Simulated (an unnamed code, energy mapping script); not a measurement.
# EuNiGe3: J from the energies of magnetic orders

How strongly do the moments of EuNiGe3 couple under PBE+U (6 eV)? The plan is to run several orders and fit a Heisenberg model.

Main program and level: unnamed code; PBE with U = 6 eV on Eu f, ortho-atomic projectors; plane waves, U on orthogonalised atomic orbitals unless named otherwise, collinear spin, no spin–orbit coupling.

This is a report of a sequence of runs, with most program output left out.

### Step 1. The starting structure

Symmetry: I4mm, No. 107, tetragonal system. The conventional cell has a = 4.332 Å, b = 4.332 Å, c = 9.813 Å, α = 90.00°, β = 90.00°, γ = 90.00°. Nearest to Eu lie 12 Ge at 3.17 to 3.30 Å and 5 Ni at 3.38 to 3.42 Å. Nearest to Ni lie 5 Ge at 2.33 to 2.37 Å and 5 Eu at 3.38 to 3.42 Å. Nearest to Ge lie 2 Ni at 2.37 Å and 6 Ge at 2.70 to 3.06 Å and 4 Eu at 3.24 to 3.30 Å. Ge has 1 Ni at 2.33 Å and 4 Ge at 2.70 Å and 4 Eu at 3.17 Å nearest. Farther neighbours are not listed.

The cell comes from a database of computed structures, and need not be the one that the compound takes in experiment.

The U corrects the self-interaction that lets semilocal functionals spread d and f electrons too far. Its value here is typed, not computed.

### Step 2. Run 1 (parallel; cell A, 10 atoms)

The parallel order is the zero of energy for this cell and mesh.

File input.yaml:

```yaml
crystal:
  lattice:
    - [4.33152316, 0.0, 0.0]
    - [2.16576158, -2.16576158, -4.90647987]
    - [2.16576158, 6.49728474, -4.90647987]
  atoms:
    - { symbol: Eu, position: [0.00163299, 0.997550515, 0.999183505], spin: 7.0 }
    - { symbol: Eu, position: [0.00163299, 0.497550515, 0.499183505], spin: 7.0 }
    - { symbol: Ni, position: [0.34593768, 0.48109348, 0.82703116] }
    - { symbol: Ni, position: [0.34593768, 0.98109348, 0.32703116] }
    - { symbol: Ge, position: [0.74737291, 0.628940635, 0.876313545] }
    - { symbol: Ge, position: [0.74737291, 0.128940635, 0.376313545] }
    - { symbol: Ge, position: [0.24737291, 0.378940635, 0.126313545] }
    - { symbol: Ge, position: [0.24737291, 0.878940635, 0.626313545] }
    - { symbol: Ge, position: [0.58318451, 0.125223235, 0.708407745] }
    - { symbol: Ge, position: [0.58318451, 0.625223235, 0.208407745] }
magnetization:
  spin_polarized: true
kpoints:
  mp_grid: { grid: [11, 11, 11] }
hamiltonian:
  xc: pbe
  hubbard:
    sites:
      - { species: Eu, l: f, u_eff: 6.0 }
      - { site: 0, l: f, u_eff: 6.0, starting_ns: [{ spin: up, occupation_matrix: eu1_major }, { spin: down, occupation_matrix: eu1_minor }] }
      - { site: 1, l: f, u_eff: 6.0, starting_ns: [{ spin: up, occupation_matrix: eu1_major }, { spin: down, occupation_matrix: eu1_minor }] }
    projectors: ortho-atomic
    occupation_matrices:
      eu1_major:
        matrix:
          - [0.991, 0.0, 0.0, 0.0, 0.0, 0.0, 0.0]
          - [0.0, 0.989, 0.0, 0.0, 0.0, -0.004, 0.0]
          - [0.0, 0.0, 0.989, 0.0, 0.0, 0.0, 0.004]
          - [0.0, 0.0, 0.0, 0.99, 0.0, 0.0, 0.0]
          - [0.0, 0.0, 0.0, 0.0, 0.986, 0.0, 0.0]
          - [0.0, -0.004, 0.0, 0.0, 0.0, 0.989, 0.0]
          - [0.0, 0.0, 0.004, 0.0, 0.0, 0.0, 0.989]
      eu1_minor:
        matrix:
          - [0.002, 0.0, 0.0, 0.0, 0.0, 0.0, 0.0]
          - [0.0, 0.002, 0.0, 0.0, 0.0, 0.0, 0.0]
          - [0.0, 0.0, 0.002, 0.0, 0.0, 0.0, 0.0]
          - [0.0, 0.0, 0.0, 0.003, 0.0, 0.0, 0.0]
          - [0.0, 0.0, 0.0, 0.0, 0.002, 0.0, 0.0]
          - [0.0, 0.0, 0.0, 0.0, 0.0, 0.002, 0.0]
          - [0.0, 0.0, 0.0, 0.0, 0.0, 0.0, 0.002]
scf:
  occupations: { method: fermi_dirac, width: 0.1 }
output:
  eigenvalues: true
```

The run is started by

```
> dft run input.yaml --threads 8 --pin off --max-ram 61440MiB --backend cuda --events-out ev --progress --plain --runs-dir out --max-vram 78GiB
```

Wall time 27 s (1 × NVIDIA GB200 with 8 threads of Arm Neoverse V2, shared host); peak memory 3.7 GiB.

Spin moment in the sphere by atom:

| atom | spin moment in the sphere (μB) |
| --- | --- |
| Eu1 | 6.89 |
| Eu2 | 6.89 |
| Ni3 | -0.03 |
| Ni4 | -0.03 |
| Ge5 | -0.01 |
| Ge6 | -0.01 |
| Ge7 | -0.01 |
| Ge8 | -0.01 |
| Ge9 | -0.01 |
| Ge10 | -0.01 |

The run ends ferromagnetic.

### Step 3. Order 2: compensated +−, cell A of 10 atoms

This order reverses 2 of the 4 neighbours at 4.33 Å, 4 of the 8 neighbours at 5.78 Å and 4 of the 4 neighbours at 6.13 Å, counted for an average magnetic atom.

input.yaml: that of step 2 with these lines changed.

```diff
@@ -7,3 +7,3 @@
     - { symbol: Eu, position: [0.00163299, 0.997550515, 0.999183505], spin: 7.0 }
-    - { symbol: Eu, position: [0.00163299, 0.497550515, 0.499183505], spin: 7.0 }
+    - { symbol: Eu, position: [0.00163299, 0.497550515, 0.499183505], spin: -7.0 }
     - { symbol: Ni, position: [0.34593768, 0.48109348, 0.82703116] }
@@ -26,3 +26,3 @@
       - { site: 0, l: f, u_eff: 6.0, starting_ns: [{ spin: up, occupation_matrix: eu1_major }, { spin: down, occupation_matrix: eu1_minor }] }
-      - { site: 1, l: f, u_eff: 6.0, starting_ns: [{ spin: up, occupation_matrix: eu1_major }, { spin: down, occupation_matrix: eu1_minor }] }
+      - { site: 1, l: f, u_eff: 6.0, starting_ns: [{ spin: up, occupation_matrix: eu1_minor }, { spin: down, occupation_matrix: eu1_major }] }
     projectors: ortho-atomic
```

The job ended after 26 s (1 × NVIDIA GB200 with 8 threads; peak memory 3.7 GiB; 2.8 min of CPU time).

Spin moment in the sphere by atom:

| atom | spin moment in the sphere (μB) |
| --- | --- |
| Eu1 | 6.89 |
| Eu2 | -6.89 |
| Ni3 | 0.00 |
| Ni4 | 0.00 |
| Ge5 | 0.00 |
| Ge6 | 0.00 |
| Ge7 | 0.00 |
| Ge8 | 0.00 |
| Ge9 | 0.00 |
| Ge10 | 0.00 |

The run ends antiferromagnetic, 0.42 meV a magnetic atom below the parallel order of its cell (energies taken at zero occupation width, not the printed F).

### Step 4. Parallel start in cell B (10 atoms)

A new cell needs its own zero of energy.

This run holds the same structure in another cell (b 5.784 → 4.332 Å, c 8.425 → 9.813 Å, α 72.5 → 90.0°, β 75.1 → 90.0°, γ 68.0 → 90.0°).

File input.yaml:

```yaml
crystal:
  lattice:
    - [0.0, -4.33152316, 0.0]
    - [-4.33152316, 0.0, 0.0]
    - [0.0, 0.0, -9.81295974]
  atoms:
    - { symbol: Eu, position: [0.5, 0.5, 0.49836701], spin: 7.0 }
    - { symbol: Eu, position: [0.0, 0.0, 0.99836701], spin: 7.0 }
    - { symbol: Ni, position: [0.5, 0.5, 0.15406232] }
    - { symbol: Ni, position: [0.0, 0.0, 0.65406232] }
    - { symbol: Ge, position: [0.5, 0.0, 0.25262709] }
    - { symbol: Ge, position: [0.0, 0.5, 0.75262709] }
    - { symbol: Ge, position: [0.0, 0.5, 0.25262709] }
    - { symbol: Ge, position: [0.5, 0.0, 0.75262709] }
    - { symbol: Ge, position: [0.5, 0.5, 0.91681549] }
    - { symbol: Ge, position: [0.0, 0.0, 0.41681549] }
magnetization:
  spin_polarized: true
kpoints:
  mp_grid: { grid: [10, 10, 5] }
hamiltonian:
  xc: pbe
  hubbard:
    sites:
      - { species: Eu, l: f, u_eff: 6.0 }
      - { site: 0, l: f, u_eff: 6.0, starting_ns: [{ spin: up, occupation_matrix: eu1_major }, { spin: down, occupation_matrix: eu1_minor }] }
      - { site: 1, l: f, u_eff: 6.0, starting_ns: [{ spin: up, occupation_matrix: eu1_major }, { spin: down, occupation_matrix: eu1_minor }] }
    projectors: ortho-atomic
    occupation_matrices:
      eu1_major:
        matrix:
          - [0.991, 0.0, 0.0, 0.0, 0.0, 0.0, 0.0]
          - [0.0, 0.989, 0.0, 0.0, 0.0, -0.004, 0.0]
          - [0.0, 0.0, 0.989, 0.0, 0.0, 0.0, 0.004]
          - [0.0, 0.0, 0.0, 0.99, 0.0, 0.0, 0.0]
          - [0.0, 0.0, 0.0, 0.0, 0.986, 0.0, 0.0]
          - [0.0, -0.004, 0.0, 0.0, 0.0, 0.989, 0.0]
          - [0.0, 0.0, 0.004, 0.0, 0.0, 0.0, 0.989]
      eu1_minor:
        matrix:
          - [0.002, 0.0, 0.0, 0.0, 0.0, 0.0, 0.0]
          - [0.0, 0.002, 0.0, 0.0, 0.0, 0.0, 0.0]
          - [0.0, 0.0, 0.002, 0.0, 0.0, 0.0, 0.0]
          - [0.0, 0.0, 0.0, 0.003, 0.0, 0.0, 0.0]
          - [0.0, 0.0, 0.0, 0.0, 0.002, 0.0, 0.0]
          - [0.0, 0.0, 0.0, 0.0, 0.0, 0.002, 0.0]
          - [0.0, 0.0, 0.0, 0.0, 0.0, 0.0, 0.002]
scf:
  occupations: { method: fermi_dirac, width: 0.1 }
output:
  eigenvalues: true
```

The job ended after 2.8 s (1 × NVIDIA GB200 with 8 threads; peak memory 1.6 GiB).

The run ends ferromagnetic. For each magnetic atom its energy differs from the parallel run of the first cell by 1.19 meV, an error that one common reference would have brought in.

### Step 5. Run 4 (compensated +−; cell B, 10 atoms)

This order reverses 0 of the 4 neighbours at 4.33 Å, 8 of the 8 neighbours at 5.78 Å and 0 of the 4 neighbours at 6.13 Å, counted for an average magnetic atom.

input.yaml: that of step 4 with these lines changed.

```diff
@@ -7,3 +7,3 @@
     - { symbol: Eu, position: [0.5, 0.5, 0.49836701], spin: 7.0 }
-    - { symbol: Eu, position: [0.0, 0.0, 0.99836701], spin: 7.0 }
+    - { symbol: Eu, position: [0.0, 0.0, 0.99836701], spin: -7.0 }
     - { symbol: Ni, position: [0.5, 0.5, 0.15406232] }
@@ -26,3 +26,3 @@
       - { site: 0, l: f, u_eff: 6.0, starting_ns: [{ spin: up, occupation_matrix: eu1_major }, { spin: down, occupation_matrix: eu1_minor }] }
-      - { site: 1, l: f, u_eff: 6.0, starting_ns: [{ spin: up, occupation_matrix: eu1_major }, { spin: down, occupation_matrix: eu1_minor }] }
+      - { site: 1, l: f, u_eff: 6.0, starting_ns: [{ spin: up, occupation_matrix: eu1_minor }, { spin: down, occupation_matrix: eu1_major }] }
     projectors: ortho-atomic
```

The job ended after 3.2 s (1 × NVIDIA GB200 with 8 threads; peak memory 1.6 GiB; 8.4 s of CPU time).

The run ends antiferromagnetic, 1.58 meV a magnetic atom below the parallel order of its cell (energies taken at zero occupation width, not the printed F).

### Step 6. Run 5 (parallel; cell C, 10 atoms)

This run holds the same structure in another cell (a 4.332 → 5.784 Å, b 4.332 → 5.784 Å, c 9.813 → 6.126 Å, γ 90.0 → 116.1°).

File input.yaml:

```yaml
crystal:
  lattice:
    - [2.16576158, -2.16576158, -4.90647987]
    - [2.16576158, -2.16576158, 4.90647987]
    - [-4.33152316, -4.33152316, 0.0]
  atoms:
    - { symbol: Eu, position: [0.49836701, 0.50163299, 0.5], spin: 7.0 }
    - { symbol: Eu, position: [0.99836701, 0.00163299, 0.0], spin: 7.0 }
    - { symbol: Ni, position: [0.15406232, 0.84593768, 0.5] }
    - { symbol: Ni, position: [0.65406232, 0.34593768, 0.0] }
    - { symbol: Ge, position: [0.50262709, 0.99737291, 0.25] }
    - { symbol: Ge, position: [0.00262709, 0.49737291, 0.75] }
    - { symbol: Ge, position: [0.00262709, 0.49737291, 0.25] }
    - { symbol: Ge, position: [0.50262709, 0.99737291, 0.75] }
    - { symbol: Ge, position: [0.91681549, 0.08318451, 0.5] }
    - { symbol: Ge, position: [0.41681549, 0.58318451, 0.0] }
magnetization:
  spin_polarized: true
kpoints:
  mp_grid: { grid: [9, 9, 7] }
hamiltonian:
  xc: pbe
  hubbard:
    sites:
      - { species: Eu, l: f, u_eff: 6.0 }
      - { site: 0, l: f, u_eff: 6.0, starting_ns: [{ spin: up, occupation_matrix: eu1_major }, { spin: down, occupation_matrix: eu1_minor }] }
      - { site: 1, l: f, u_eff: 6.0, starting_ns: [{ spin: up, occupation_matrix: eu1_major }, { spin: down, occupation_matrix: eu1_minor }] }
    projectors: ortho-atomic
    occupation_matrices:
      eu1_major:
        matrix:
          - [0.991, 0.0, 0.0, 0.0, 0.0, 0.0, 0.0]
          - [0.0, 0.989, 0.0, 0.0, 0.0, -0.004, 0.0]
          - [0.0, 0.0, 0.989, 0.0, 0.0, 0.0, 0.004]
          - [0.0, 0.0, 0.0, 0.99, 0.0, 0.0, 0.0]
          - [0.0, 0.0, 0.0, 0.0, 0.986, 0.0, 0.0]
          - [0.0, -0.004, 0.0, 0.0, 0.0, 0.989, 0.0]
          - [0.0, 0.0, 0.004, 0.0, 0.0, 0.0, 0.989]
      eu1_minor:
        matrix:
          - [0.002, 0.0, 0.0, 0.0, 0.0, 0.0, 0.0]
          - [0.0, 0.002, 0.0, 0.0, 0.0, 0.0, 0.0]
          - [0.0, 0.0, 0.002, 0.0, 0.0, 0.0, 0.0]
          - [0.0, 0.0, 0.0, 0.003, 0.0, 0.0, 0.0]
          - [0.0, 0.0, 0.0, 0.0, 0.002, 0.0, 0.0]
          - [0.0, 0.0, 0.0, 0.0, 0.0, 0.002, 0.0]
          - [0.0, 0.0, 0.0, 0.0, 0.0, 0.0, 0.002]
scf:
  occupations: { method: fermi_dirac, width: 0.1 }
output:
  eigenvalues: true
```

Wall time 6.7 s (1 × NVIDIA GB200 with 8 threads); peak memory 1.8 GiB; 37 s of CPU time.

The run ends ferromagnetic. For each magnetic atom its energy differs from the parallel run of the first cell by 0.69 meV, an error that one common reference would have brought in.

### Step 7. Order 6: compensated +−, cell C of 10 atoms

This order reverses 4 of the 4 neighbours at 4.33 Å, 4 of the 8 neighbours at 5.78 Å and 0 of the 4 neighbours at 6.13 Å, counted for an average magnetic atom.

input.yaml: that of step 6 with these lines changed.

```diff
@@ -7,3 +7,3 @@
     - { symbol: Eu, position: [0.49836701, 0.50163299, 0.5], spin: 7.0 }
-    - { symbol: Eu, position: [0.99836701, 0.00163299, 0.0], spin: 7.0 }
+    - { symbol: Eu, position: [0.99836701, 0.00163299, 0.0], spin: -7.0 }
     - { symbol: Ni, position: [0.15406232, 0.84593768, 0.5] }
@@ -26,3 +26,3 @@
       - { site: 0, l: f, u_eff: 6.0, starting_ns: [{ spin: up, occupation_matrix: eu1_major }, { spin: down, occupation_matrix: eu1_minor }] }
-      - { site: 1, l: f, u_eff: 6.0, starting_ns: [{ spin: up, occupation_matrix: eu1_major }, { spin: down, occupation_matrix: eu1_minor }] }
+      - { site: 1, l: f, u_eff: 6.0, starting_ns: [{ spin: up, occupation_matrix: eu1_minor }, { spin: down, occupation_matrix: eu1_major }] }
     projectors: ortho-atomic
```

Wall time 8.9 s (1 × NVIDIA GB200 with 8 threads); peak memory 1.8 GiB; 50 s of CPU time.

The run ends antiferromagnetic, 1.09 meV a magnetic atom above the parallel order of its cell (energies taken at zero occupation width, not the printed F).

### Step 8. Order 7: parallel, cell D of 15 atoms

File input.yaml:

```yaml
crystal:
  lattice:
    - [4.33152316, 0.0, 0.0]
    - [2.16576158, -2.16576158, -4.90647987]
    - [2.16576158, 10.8288079, -4.90647987]
  atoms:
    - { symbol: Eu, position: [0.00163299, 0.99727835, 0.99945567], spin: 7.0 }
    - { symbol: Eu, position: [0.00163299, 0.663945017, 0.332789003], spin: 7.0 }
    - { symbol: Eu, position: [0.00163299, 0.330611683, 0.666122337], spin: 7.0 }
    - { symbol: Ni, position: [0.34593768, 0.4234372, 0.88468744] }
    - { symbol: Ni, position: [0.34593768, 0.090103867, 0.218020773] }
    - { symbol: Ni, position: [0.34593768, 0.756770533, 0.551354107] }
    - { symbol: Ge, position: [0.74737291, 0.587711817, 0.917542363] }
    - { symbol: Ge, position: [0.74737291, 0.254378483, 0.250875697] }
    - { symbol: Ge, position: [0.74737291, 0.92104515, 0.58420903] }
    - { symbol: Ge, position: [0.24737291, 0.42104515, 0.08420903] }
    - { symbol: Ge, position: [0.24737291, 0.087711817, 0.417542363] }
    - { symbol: Ge, position: [0.24737291, 0.754378483, 0.750875697] }
    - { symbol: Ge, position: [0.58318451, 0.028025817, 0.805605163] }
    - { symbol: Ge, position: [0.58318451, 0.694692483, 0.138938497] }
    - { symbol: Ge, position: [0.58318451, 0.36135915, 0.47227183] }
magnetization:
  spin_polarized: true
kpoints:
  mp_grid: { grid: [11, 11, 11] }
hamiltonian:
  xc: pbe
  hubbard:
    sites:
      - { species: Eu, l: f, u_eff: 6.0 }
      - { site: 0, l: f, u_eff: 6.0, starting_ns: [{ spin: up, occupation_matrix: eu1_major }, { spin: down, occupation_matrix: eu1_minor }] }
      - { site: 1, l: f, u_eff: 6.0, starting_ns: [{ spin: up, occupation_matrix: eu1_major }, { spin: down, occupation_matrix: eu1_minor }] }
      - { site: 2, l: f, u_eff: 6.0, starting_ns: [{ spin: up, occupation_matrix: eu1_major }, { spin: down, occupation_matrix: eu1_minor }] }
    projectors: ortho-atomic
    occupation_matrices:
      eu1_major:
        matrix:
          - [0.991, 0.0, 0.0, 0.0, 0.0, 0.0, 0.0]
          - [0.0, 0.989, 0.0, 0.0, 0.0, -0.004, 0.0]
          - [0.0, 0.0, 0.989, 0.0, 0.0, 0.0, 0.004]
          - [0.0, 0.0, 0.0, 0.99, 0.0, 0.0, 0.0]
          - [0.0, 0.0, 0.0, 0.0, 0.986, 0.0, 0.0]
          - [0.0, -0.004, 0.0, 0.0, 0.0, 0.989, 0.0]
          - [0.0, 0.0, 0.004, 0.0, 0.0, 0.0, 0.989]
      eu1_minor:
        matrix:
          - [0.002, 0.0, 0.0, 0.0, 0.0, 0.0, 0.0]
          - [0.0, 0.002, 0.0, 0.0, 0.0, 0.0, 0.0]
          - [0.0, 0.0, 0.002, 0.0, 0.0, 0.0, 0.0]
          - [0.0, 0.0, 0.0, 0.003, 0.0, 0.0, 0.0]
          - [0.0, 0.0, 0.0, 0.0, 0.002, 0.0, 0.0]
          - [0.0, 0.0, 0.0, 0.0, 0.0, 0.002, 0.0]
          - [0.0, 0.0, 0.0, 0.0, 0.0, 0.0, 0.002]
scf:
  occupations: { method: fermi_dirac, width: 0.1 }
output:
  eigenvalues: true
```

The job ended after 39 s (1 × NVIDIA GB200 with 8 threads; peak memory 6.9 GiB).

The run ends ferromagnetic. For each magnetic atom its energy differs from the parallel run of the first cell by -0.03 meV, an error that one common reference would have brought in.

### Step 9. Order 8: uncompensated ++−, cell D of 15 atoms

This order reverses 1.33 of the 4 neighbours at 4.33 Å, 2.67 of the 8 neighbours at 5.78 Å and 2.67 of the 4 neighbours at 6.13 Å, counted for an average magnetic atom.

input.yaml: that of step 8 with these lines changed.

```diff
@@ -8,3 +8,3 @@
     - { symbol: Eu, position: [0.00163299, 0.663945017, 0.332789003], spin: 7.0 }
-    - { symbol: Eu, position: [0.00163299, 0.330611683, 0.666122337], spin: 7.0 }
+    - { symbol: Eu, position: [0.00163299, 0.330611683, 0.666122337], spin: -7.0 }
     - { symbol: Ni, position: [0.34593768, 0.4234372, 0.88468744] }
@@ -32,3 +32,3 @@
       - { site: 1, l: f, u_eff: 6.0, starting_ns: [{ spin: up, occupation_matrix: eu1_major }, { spin: down, occupation_matrix: eu1_minor }] }
-      - { site: 2, l: f, u_eff: 6.0, starting_ns: [{ spin: up, occupation_matrix: eu1_major }, { spin: down, occupation_matrix: eu1_minor }] }
+      - { site: 2, l: f, u_eff: 6.0, starting_ns: [{ spin: up, occupation_matrix: eu1_minor }, { spin: down, occupation_matrix: eu1_major }] }
     projectors: ortho-atomic
```

Run time: 52 s. Hardware: 1 × NVIDIA GB200 with 8 threads; peak memory 6.9 GiB.

The run ends ferrimagnetic, 0.85 meV a magnetic atom below the parallel order of its cell (energies taken at zero occupation width, not the printed F).

(Continued in part 2 of 2.)

[Logs and program files are shortened in this print: banners, set-up blocks, solver, clock and traceback lines can be left out without a mark of their own.]

[Logs are printed without paths, hosts, clocks, repeated set-up lines and the standing remarks that a program may print on its own settings, such as how far it seeks lower states.]

[Hosts, paths, dates, database ids (printed as entryN), source tags and the programs' standing remarks are cut or masked in the printed files.]

[Where a cell is said to come from a database of computed structures, the database is the Materials Project.]
